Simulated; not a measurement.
**Computing U for Ce in CeCuSn**

Aim: a Hubbard U for Ce in CeCuSn from linear response, and how it converges.

Calculated with an electronic-structure code; functionals named at each step; plane waves, U on orthogonalised atomic orbitals unless named otherwise, collinear spin, no spin–orbit coupling.

In doubt: a part-filled 4f shell, where there is one, can sit in one of many states, so energies may not be the lowest and differences between runs may mislead; too few empty bands were carried (steps 4, 5), so the values of those runs are not to be relied on; warnings of the run leave room for a lower electronic state (step 5), so energies may not be the lowest and differences between runs may mislead.

## 1. Starting point

The structure is hexagonal, space group P6_3mc (No. 186). Conventional cell: a = 4.583 Å, b = 4.583 Å, c = 7.687 Å, α = 90.00°, β = 90.00°, γ = 120.00°. Nearest to Ce lie 3 Cu at 3.03 Å and 6 Sn at 3.22 to 3.33 Å. Nearest to Cu lie 3 Sn at 2.70 Å and 3 Ce at 3.03 Å. Nearest to Sn lie 4 Cu at 2.70 to 3.31 Å and 6 Ce at 3.22 to 3.33 Å. Farther neighbours are not listed.

The cell comes from a database of computed structures, and need not be the one that the compound takes in experiment.

Open 4f shells have many stationary orbital fillings and no spin–orbit coupling acts here, so energy differences of a few meV can stem from the filling and not from the order.

## 2. Choosing the state

The response depends on the magnetic state, so a state is chosen first, with a typed U.

2 starts were run under PBE with U = 6.12 eV on Ce f, ortho-atomic projectors; the lowest per atom is taken, and its run is shown. Energies are taken at zero occupation width.

input.yaml reads:

```yaml
crystal:
  lattice:
    - [4.582671459, 0.0, 0.0]
    - [-2.29133573, 3.968709901, 0.0]
    - [0.0, 0.0, 7.68721948]
  atoms:
    - { symbol: Ce, position: [0.0, 0.0, 0.98769657], spin: 1.0 }
    - { symbol: Ce, position: [0.0, 0.0, 0.48769657], spin: 1.0 }
    - { symbol: Cu, position: [0.333333333, 0.666666667, 0.29465035] }
    - { symbol: Cu, position: [0.666666667, 0.333333333, 0.79465035] }
    - { symbol: Sn, position: [0.666666667, 0.333333333, 0.22529772] }
    - { symbol: Sn, position: [0.333333333, 0.666666667, 0.72529772] }
magnetization:
  spin_polarized: true
kpoints:
  mp_grid: { grid: [8, 8, 4] }
hamiltonian:
  xc: pbe
  hubbard:
    sites: [{ species: Ce, l: f, u_eff: 6.12 }]
    projectors: ortho-atomic
scf:
  occupations: { method: fermi_dirac, width: 0.1 }
output:
  eigenvalues: true
```

Started as:

```sh
$ dft run input.yaml --threads 8 --pin off --max-ram 14336MiB --backend cpu --events-out ev --progress --plain --runs-dir out
```

Numbers of over 12 decimals in the logs are rounded to 6 here.

The log of the run:

```text
band count auto-derived: 64 (N_el = 90.0; filled up to band 45; 56 by the electrons, moments and atoms)
Engine: dft, x86_64-unknown-linux-gnu
Pseudopotentials: kind: paw
Pseudopotential: Ce, paw, valence charge 12, recommended cutoff 420 eV (normal), Ce.paw
Pseudopotential: Cu, paw, valence charge 19, recommended cutoff 420 eV (normal), Cu.paw
Pseudopotential: Sn, paw, valence charge 14, recommended cutoff 420 eV (normal), Sn.paw
Functional definition: PBE
  parameter kappa = 0.804
  parameter beta = 0.066725
  exchange = pbe_x(kappa = kappa, mu = beta*pi^2/3)
  correlation = pbe_c(beta = beta)
Crystal: 6 atoms, lattice volume = 139.810 Å³
Basis set: ecut = 420 eV, 2719 PW (Γ)
Bands: 69, of which v1, the nominal top of the filled ones, is band 45 counted from 1 (44 counted from 0)
Symmetry: 12 space group operations
Space group: P63mc (ITA 186), of the structure as read, at distance tolerance 5.2e-5 Å
Magnetic group: BNS 186.203 (UNI 1433), of the structure as read, at distance tolerance 5.2e-5 Å
k-points: 30 of 256 (time reversal used)
Non-local potential: Ce, projectors of the file, l = 0: 3, l = 1: 2, l = 2: 2, l = 3: 3
Non-local potential: Cu, projectors of the file, l = 0: 3, l = 1: 2, l = 2: 3, l = 3: 1
Non-local potential: Sn, projectors of the file, l = 0: 2, l = 1: 2, l = 2: 2, l = 3: 2
PAW form: soft (Blöchl's): semilocal exchange-correlation on the pseudo side does not see the compensation charge
PAW one-centre angular grid: Ce, 590 points (default); XC on 64 Gauss nodes
PAW one-centre angular grid: Cu, 590 points (default); XC on 64 Gauss nodes
[...]
Absolute magnetization: 2.2099 μB (∫|ρ↑−ρ↓|, with the PAW one-centre terms)
Spin contamination: 0.0352 ħ² per cell (⟨S²⟩ above its minimum at these occupations)
Per-site moments (μB) at R_I (Å): [(0.993082, 1.251345), (0.993082, 1.251345), (-0.00313873, 1.113331), (-0.00313873, 1.113331), (-0.00953919, 1.113331), (-0.00953919, 1.113331)]
Free energy (F): -38451.799705 eV
Harris-Foulkes:  -38451.799705 eV  (|F-HF|=8.62e-9)
Internal energy: -38451.759715 eV  (E = F + TS)
E sigma→0 (E₀):  -38451.779710 eV
Entropy (-TS):   -0.039991 eV (-6.665 meV/atom)
Fermi energy:    13.003869 eV
--- Per-component energies (eV) ---
  E_band       = -999.506244
  E_kinetic    = 1715.761831
  E_local      = -13221.566343  (includes V_loc(G=0)·N_el)
  E_nonlocal   = 638.168618
  E_hartree    = 6172.774476
  E_xc         = -1389.316569
  E_vxc        = -917.484765  (∫ρ·V_xc dr)
  E_hubbard    = 0.411900  (on-site DFT+U / exact-exchange correction)
  E_vhub       = -5.601282  (the Hubbard potential's part of the band-sum identity)
  E_paw        = -22563.242592  (= ΣΔE_a)
  E_vpaw       = -1554.305882  (= ΣTr[D̂ρ^β])
  E_aug_tail   = 0.000536  (compensation charges beyond the density's cutoff)
  E_ewald      = -9804.751573
  E_smearing   = -0.039991  (= −TS)
  E_closure    = -0.000000  (closes the sum)
  Σ components = -38451.799705   (vs F -38451.799705, Δ=0.00e0)
--- Band table (eV; the first three rows and the last of 60) ---
  k-point 0 ↑: bands = [... 41 lower, 11.9225, 11.9225, 12.6658, 13.6530, 13.6530, 14.1089, 14.1089, 14.4730, ... 20 higher]
  k-point 1 ↑: bands = [... 41 lower, 12.0934, 12.0934, 12.5229, 13.3107, 13.3107, 13.8447, 13.8447, 14.4702, ... 20 higher]
  k-point 2 ↑: bands = [... 41 lower, 11.6198, 12.5702, 12.5702, 12.5702, 12.5702, 14.4036, 14.4036, 14.4036, ... 20 higher]
  k-point 29 ↓: bands = [... 41 lower, 11.2444, 12.1825, 12.1825, 13.7048, 13.7048, 15.5446, 15.5446, 16.2272, ... 20 higher]
Occupation matrices written to <dir>
[key lines of the parts left out:]
SCF converged after 19 iterations (9 of them in the search for the orbital order of the open f shells)
Magnetization: 2.0666 μB (46.0333 up, 43.9667 down)
```

Run time: 40 s. Hardware: 8 threads of Intel Xeon at 2.70GHz, shared host; peak memory 1.2 GiB; 4.4 min of CPU time.

In the SCF lines HF is the Harris–Foulkes energy and dr2 the Hartree energy of the density residual, in eV; the loop may stop once dr2 is under the threshold and the program's other checks hold. Hψ counts applications of the Hamiltonian.

```csv
start,atoms,final state,energy (meV an atom)
parallel ++,6,ferromagnetic,0.0
compensated +−,6,antiferromagnetic,0.7
```

Spin moment in the sphere by atom:

```csv
atom,spin moment in the sphere (μB)
Ce1,0.993
Ce2,0.993
Cu3,-0.003
Cu4,-0.003
Sn5,-0.010
Sn6,-0.010
```

Spin density of the compensated +− start:

Spin density in the ac plane at fractional y = 0.333, with atoms of Cu and Sn within 0.2 Å of it.

Ten even steps from '0' (-1.98 × 1e-2 e/Å³) to '9' (1.93 × 1e-2 e/Å³), each cell a mean:
```
57985555544555
57986555555555
56765555555555
55555555555555
55555555555555
55555555555555
54445555555555
44444455555554
44344444454444
43124444444444
42014444444444
43234444444444
44444444444444
45554444444444
44544444555444
44444455555554
54445555545555
55555555555555
55555554555455
55555554444455
55455554444455
55555555444555
55655555444555
```
Columns run along a (4.6 Å), rows up along c (7.7 Å). Atoms in or near the plane, at fractional coordinates: Cu at (0.67, 0.79), Sn at (0.67, 0.23).

## 3. PBE

A run without U, to see what the plain functional makes of this start.

input.yaml, the sections that differ from step 2:

```yaml
crystal:
  lattice:
    - [4.582671459, 0.0, 0.0]
    - [-2.29133573, 3.968709901, 0.0]
    - [0.0, 0.0, 7.68721948]
  atoms:
    - { symbol: Ce, position: [0.0, 0.0, 0.98769657], spin: 1.1 }
    - { symbol: Ce, position: [0.0, 0.0, 0.48769657], spin: 1.1 }
    - { symbol: Cu, position: [0.333333333, 0.666666667, 0.29465035] }
    - { symbol: Cu, position: [0.666666667, 0.333333333, 0.79465035] }
    - { symbol: Sn, position: [0.666666667, 0.333333333, 0.22529772] }
    - { symbol: Sn, position: [0.333333333, 0.666666667, 0.72529772] }
hamiltonian:
  xc: pbe
# magnetization, kpoints, scf, output: as in step 2
```

The log of the run:

```text
[...]
Crystal: 6 atoms, lattice volume = 139.810 Å³
Basis set: ecut = 420 eV, 2719 PW (Γ)
Bands: 64, of which v1, the nominal top of the filled ones, is band 45 counted from 1 (44 counted from 0)
Symmetry: 12 space group operations
[...]
k-points: 30 of 256 (time reversal used)
[...]
Starting moments: Σ|m| = 2.2 μB on 2 of 6 sites
[...]
SCF iter   1: F=—  HF=-38463.674524 eV  |F-HF|=—  |Δ(HF+E_count)|=         —  Δρ=1.88e-1 (↑1.88e-1 ↓1.82e-1)  dr2=1.42e2  dr2_m=7.18e-1  M=0.602 μB ∫|m|=0.846 μB  β_m=0.30  ethr=3.10e-3  ⟨swp⟩=4.7  Hψ=15704  notcnv=0
[...]
SCF iter  19: F=-38453.020007 eV  HF=-38453.020007 eV  |F-HF|=3.91e-9  |Δ(HF+E_count)|=   1.38e-7  Δρ=2.50e-6 (↑2.50e-6 ↓8.99e-7)  dr2=5.22e-9  dr2_m=1.92e-9  M=1.812 μB ∫|m|=1.908 μB  ethr=3.72e-11  ⟨swp⟩=2.2  Hψ=11967  notcnv=0
SCF 1 converged in 19 iterations: F = -38453.020007 eV  dr2 = 5.22e-9
[...]
SCF converged after 19 iterations
Magnetization: 1.8123 μB (45.9062 up, 44.0938 down)
Absolute magnetization: 1.9163 μB (∫|ρ↑−ρ↓|, with the PAW one-centre terms)
[...]
Per-site moments (μB) at R_I (Å): [(0.798169, 1.251345), (0.798169, 1.251345), (0.000738509, 1.113331), (0.000738509, 1.113331), (-0.00796216, 1.113331), (-0.00796216, 1.113331)]
Free energy (F): -38453.020007 eV
[...]
Internal energy: -38452.595092 eV  (E = F + TS)
E sigma→0 (E₀):  -38452.807550 eV
Entropy (-TS):   -0.424914 eV (-70.819 meV/atom)
Fermi energy:    13.058974 eV
[...]
--- Band table (eV; the first three rows and the last of 60) ---
  k-point 0 ↑: bands = [... 41 lower, 12.6103, 12.7519, 12.7519, 12.8331, 12.8387, 13.1557, 13.1796, 13.3055, ... 15 higher]
  k-point 1 ↑: bands = [... 41 lower, 12.3659, 12.6519, 12.6519, 12.8637, 12.8652, 13.1376, 13.1435, 13.3127, ... 15 higher]
  k-point 2 ↑: bands = [... 41 lower, 12.3498, 12.3498, 12.3498, 12.9243, 12.9243, 13.1090, 13.1090, 13.3340, ... 15 higher]
  k-point 29 ↓: bands = [... 41 lower, 11.1969, 12.1029, 12.1029, 13.4655, 13.4655, 13.7445, 13.7445, 13.7615, ... 15 higher]
```

Wall time 27 s (8 threads); peak memory 0.94 GiB; 2.9 min of CPU time.

This step gave:

| Property | Result |
| --- | --- |
| magnetization | 1.812 μB |
| final state | ferromagnetic |
| largest moment | 0.798 μB |

## 4. PBE, one cell

The cheapest recipe shifts the site in the one cell.

input.yaml: that of step 3 with these lines changed.

```diff
@@ -15,5 +15,8 @@
 kpoints:
-  mp_grid: { grid: [8, 8, 4] }
+  mp_grid: { grid: [7, 7, 4] }
 hamiltonian:
   xc: pbe
+  hubbard:
+    sites: [{ species: Ce, l: f, u_eff: linear-response }]
+    projectors: ortho-atomic
 scf:
```

The log of the run:

```text
[...]
davidson cushion auto → on  (block headroom 9 < Hubbard manifold empty extent 14; pin scf.eigensolver.cushion to override)
LR-U cycle 1: input U_eff = [0.000, 0.000] eV
Crystal: 6 atoms, lattice volume = 139.810 Å³
Basis set: ecut = 420 eV, 2719 PW (Γ)
Bands: 56, of which v1, the nominal top of the filled ones, is band 45 counted from 1 (44 counted from 0)
Symmetry: 12 space group operations
[...]
k-points: 24 of 196 (time reversal used)
[...]
Starting moments: Σ|m| = 2.2 μB on 2 of 6 sites
[...]
SCF iter   1: F=—  HF=-38465.617611 eV  |F-HF|=—  |Δ(HF+E_count)|=         —  Δρ=1.63e-1 (↑1.63e-1 ↓1.60e-1)  dr2=1.02e2  dr2_m=4.18e-1  M=0.441 μB ∫|m|=0.558 μB  β_m=0.30  ethr=1.00e-1  ⟨swp⟩=4.3  Hψ=8524  notcnv=0
[...]
SCF iter  11: F=—  HF=-38452.998340 eV  |F-HF|=—  |Δ(HF+E_count)|=   6.81e-3  Δρ=1.74e-3 (↑1.74e-3 ↓6.71e-4)  dr2=1.73e-3  dr2_m=1.67e-3  M=1.659 μB ∫|m|=1.736 μB  β_m=0.30  ethr=2.83e-6  ⟨swp⟩=3.1  Hψ=6780  notcnv=0
[...]
spin-set hold released at iteration 11 (site moments contracting): the magnetisation degrees of freedom join the quasi-Newton model from the next iteration; the mixer history was flushed
SCF iter  12: F=—  HF=-38453.006130 eV  |F-HF|=—  |Δ(HF+E_count)|=   7.79e-3  Δρ=1.42e-3 (↑1.42e-3 ↓1.01e-3)  dr2=3.95e-4  dr2_m=1.78e-3  M=1.681 μB ∫|m|=1.760 μB  β_m=0.65  ethr=1.92e-6  ⟨swp⟩=3.6  Hψ=6659  notcnv=0
[...]
SCF iter  32: F=-38453.018891 eV  HF=-38453.018891 eV  |F-HF|=7.28e-12  |Δ(HF+E_count)|=    0.00e0  Δρ=2.96e-8 (↑2.96e-8 ↓1.41e-8)  dr2=2.09e-12  dr2_m=2.83e-13  M=1.810 μB ∫|m|=1.906 μB  ethr=2.75e-12 (applied; sched 1.00e-12)  ⟨swp⟩=2.0  Hψ=5952  notcnv=0
the highest band holds 2.855e-2 of 1 at k-index 21 (spin ↑), k = (0.2857, 0.2857, 0.0000), over the threshold 1e-3 (by scf.eigensolver.empty_state_threshold) — raise scf.n_extra_bands (try 65 bands in all)
SCF 1 converged in 32 iterations: F = -38453.018891 eV  dr2 = 2.09e-12
[...]
Symmetry: 6 space group operations
k-points: 28 of 196 (time reversal used)
[...]
Starting moments: Σ|m| = 2.2 μB on 2 of 6 sites; this step starts from the density that it was given
[...]
SCF 2 converged in 26 iterations: F = -38453.004703 eV  dr2 = 2.91e-12
LR-U cycle 1: largest |computed − input| of the U and V asked for = 5.2655 eV
LR-U result after 1 cycle(s), on one cell, whose images are shifted too, at d_alpha = 0.0125 eV:
  orbit [0, 1]: n₀ = 1.1361, χ₀ = -2.9213 eV⁻¹, χ = -0.1742 eV⁻¹, U = 5.265 eV (written back: yes)
Signs of the perturbation — each orbit's converged response is one sign's alone; on orbit [0, 1], the minus sign is not solved: the plus sign's trace and free energy read its response alike
[...]
SCF 3 converged in 43 iterations: F = -38451.864320 eV  dr2 = 7.88e-9
[...]
SCF converged after 43 iterations
an eigenvalue changed by more than its tolerance at an iteration that met the thresholds in force, so the SCF went on 1 time: the last check found none over its tolerance
Magnetization: 2.0692 μB (46.0346 up, 43.9654 down)
Absolute magnetization: 2.2120 μB (∫|ρ↑−ρ↓|, with the PAW one-centre terms)
[...]
Per-site moments (μB) at R_I (Å): [(0.991836, 1.251345), (0.991836, 1.251345), (-0.00319877, 1.113331), (-0.00319877, 1.113331), (-0.00955298, 1.113331), (-0.00955298, 1.113331)]
Free energy (F): -38451.864320 eV
[...]
Internal energy: -38451.826245 eV  (E = F + TS)
E sigma→0 (E₀):  -38451.845282 eV
Entropy (-TS):   -0.038075 eV (-6.346 meV/atom)
Fermi energy:    12.997866 eV
[...]
--- Band table (eV; the first three rows and the last of 48) ---
  k-point 0 ↑: bands = [... 41 lower, 11.9212, 11.9212, 12.6637, 13.6529, 13.6529, 14.0324, 14.0324, 14.4656, ... 7 higher]
  k-point 1 ↑: bands = [... 41 lower, 12.0902, 12.0902, 12.5226, 13.2877, 13.2877, 13.8420, 13.8420, 14.4814, ... 7 higher]
  k-point 2 ↑: bands = [... 41 lower, 11.6334, 12.5612, 12.5612, 12.5612, 12.5612, 14.3893, 14.3893, 14.3893, ... 7 higher]
  k-point 23 ↓: bands = [... 41 lower, 11.2367, 12.2013, 12.2013, 13.6994, 13.6994, 15.4652, 15.4652, 16.0804, ... 7 higher]
Occupation matrices written to <dir>
```

Run time: 2.1 min. Hardware: 8 threads; peak memory 1.2 GiB; 15 min of CPU time.

The response of each shell:

```csv
site,electrons,χ₀ (1/eV),χ (1/eV),U (eV)
Ce1 and 1 alike,1.136,-2.921,-0.1742,5.27
```

For Ce1 the on-site elements alone give 1/χ₀ − 1/χ = 5.40 eV, the inverses of the full matrices 5.08 eV, and the program reports 5.27 eV, after an interpolation towards a dense mesh that it makes on unshifted meshes and on single cells of several shells. The state, moments and gap printed next belong to the closing SCF at this U.

Read from the output:

```yaml
magnetization: 2.069 μB
final_state: ferromagnetic
largest_moment: 0.992 μB
```

U on Ce is 5.27 eV. All images of the site are shifted together here, so the value is not converged.

The run warns that the state on which the response was measured is in doubt.

## 5. PBE, q-mesh 2×2×1

A mesh of wavevectors stands for a supercell in which the shifted site is farther from its images.

input.yaml: that of step 4 with these lines changed.

```diff
@@ -15,3 +15,3 @@
 kpoints:
-  mp_grid: { grid: [7, 7, 4] }
+  mp_grid: { grid: [8, 8, 4] }
 hamiltonian:
@@ -21,2 +21,3 @@
     projectors: ortho-atomic
+    lr: { qmesh: [2, 2, 1] }
 scf:
```

The log of the run:

```text
[...]
LR-U cycle 1: input U_eff = [0.000, 0.000] eV
Crystal: 6 atoms, lattice volume = 139.810 Å³
Basis set: ecut = 420 eV, 2719 PW (Γ)
Bands: 56, of which v1, the nominal top of the filled ones, is band 45 counted from 1 (44 counted from 0)
Symmetry: 12 space group operations
[...]
k-points: 30 of 256 (time reversal used)
[...]
Starting moments: Σ|m| = 2.2 μB on 2 of 6 sites
[...]
SCF iter   1: F=—  HF=-38465.598370 eV  |F-HF|=—  |Δ(HF+E_count)|=         —  Δρ=1.63e-1 (↑1.63e-1 ↓1.60e-1)  dr2=1.02e2  dr2_m=4.18e-1  M=0.445 μB ∫|m|=0.558 μB  β_m=0.30  ethr=1.00e-1  ⟨swp⟩=4.3  Hψ=10618  notcnv=0
[...]
SCF iter  33: F=-38453.018876 eV  HF=-38453.018876 eV  |F-HF|=7.28e-12  |Δ(HF+E_count)|=  2.18e-11  Δρ=6.42e-8 (↑6.42e-8 ↓1.30e-8)  dr2=7.47e-12  dr2_m=1.11e-12  M=1.815 μB ∫|m|=1.910 μB  ethr=2.75e-12 (applied; sched 1.00e-12)  ⟨swp⟩=2.0  Hψ=7438  notcnv=0
[...]
SCF 1 converged in 33 iterations: F = -38453.018876 eV  dr2 = 7.47e-12
[...]
LR-U reference ψ shed before the perturbed-orbit SCFs — 0.14 GiB of wavefunction and exchange-operator storage released
NSCF: frozen V_eff on 30 k-points
[...]
point 2 (+, 1.6e-3 eV away): F - F(close) = -2.618e-4 eV
[...]
point 6 (+, 4.1e-1 eV away): F - F(close) = -6.281e-2 eV
  point 7 (+, 1.6e0 eV away): F - F(close) = -1.790e-1 eV
  point 8 (+, 6.6e0 eV away): F - F(close) = -3.167e-1 eV
  point 9 (+, 2.6e1 eV away): F - F(close) = -3.439e-1 eV
  point 10 (-, 1.6e0 eV away): F - F(close) = -1.586e-1 eV
  point 11 (-, 6.6e0 eV away): F - F(close) = -2.713e-1 eV
  point 12 (-, 2.6e1 eV away): F - F(close) = -2.594e-1 eV
[...]
SCF 4 converged in 13 iterations: F = -38451.818432 eV  dr2 = 5.14e-9
The result is that of the SCF that stage 2 started: 3.0 eV lower in free energy than the state whose close was followed first; 99 iterations were spent on what was left
SCF converged after 13 iterations
Magnetization: 2.0755 μB (46.0378 up, 43.9622 down)
Absolute magnetization: 2.2231 μB (∫|ρ↑−ρ↓|, with the PAW one-centre terms)
[...]
Per-site moments (μB) at R_I (Å): [(0.993823, 1.251345), (0.993823, 1.251345), (-0.0059632, 1.113331), (-0.0059632, 1.113331), (-0.00937433, 1.113331), (-0.00937433, 1.113331)]
Free energy (F): -38451.818432 eV
[...]
Internal energy: -38451.776607 eV  (E = F + TS)
E sigma→0 (E₀):  -38451.797519 eV
Entropy (-TS):   -0.041824 eV (-6.971 meV/atom)
Fermi energy:    12.986445 eV
[...]
--- Band table (eV; the first three rows and the last of 60) ---
  k-point 0 ↑: bands = [... 41 lower, 11.9227, 11.9227, 12.6847, 13.6438, 13.6438, 14.0337, 14.0337, 14.3119, ... 7 higher]
  k-point 1 ↑: bands = [... 41 lower, 12.0943, 12.0943, 12.5239, 13.2968, 13.2968, 13.8323, 13.8323, 13.9744, ... 7 higher]
  k-point 2 ↑: bands = [... 41 lower, 11.6019, 12.5694, 12.5694, 12.5694, 12.5694, 14.3061, 14.3061, 14.3795, ... 7 higher]
  k-point 29 ↓: bands = [... 41 lower, 11.2415, 12.1480, 12.1480, 13.7709, 13.7709, 15.5089, 15.5089, 16.0891, ... 7 higher]
Occupation matrices written to <dir>
```

The job ended after 5.6 min (8 threads; peak memory 3.1 GiB; 40 min of CPU time).

Bare and screened response, and U:

```csv
site,electrons,χ₀ (1/eV),χ (1/eV),U (eV)
Ce1 and 1 alike,1.136,-4.512,-0.1760,5.44
```

For Ce1 the on-site elements alone give 1/χ₀ − 1/χ = 5.46 eV, the inverses of the full matrices 5.37 eV, and the program reports 5.44 eV, after an interpolation towards a dense mesh that it makes on unshifted meshes and on single cells of several shells. The state, moments and gap printed next belong to the closing SCF at this U.

Numbers from this step:

* magnetization: 2.076 μB
* final state: ferromagnetic
* largest moment: 0.994 μB

U on Ce is 5.44 eV here against 5.27 eV (+3 %) in the run that differs in the way the response is sampled and in its k-mesh (PBE, one cell), at 2.7 times its CPU time.

The run warns that the state on which the response was measured is in doubt.

(Continued in part 2 of 2.)

[Logs and program files are shortened in this print: banners, set-up blocks, solver, clock and traceback lines can be left out without a mark of their own.]

[Logs are printed without paths, hosts, clocks, repeated set-up lines and the standing remarks that a program may print on its own settings, such as how far it seeks lower states.]

[Hosts, paths, dates, database ids (printed as entryN), source tags and the programs' standing remarks are cut or masked in the printed files.]

[Where a cell is said to come from a database of computed structures, the database is the Materials Project.]
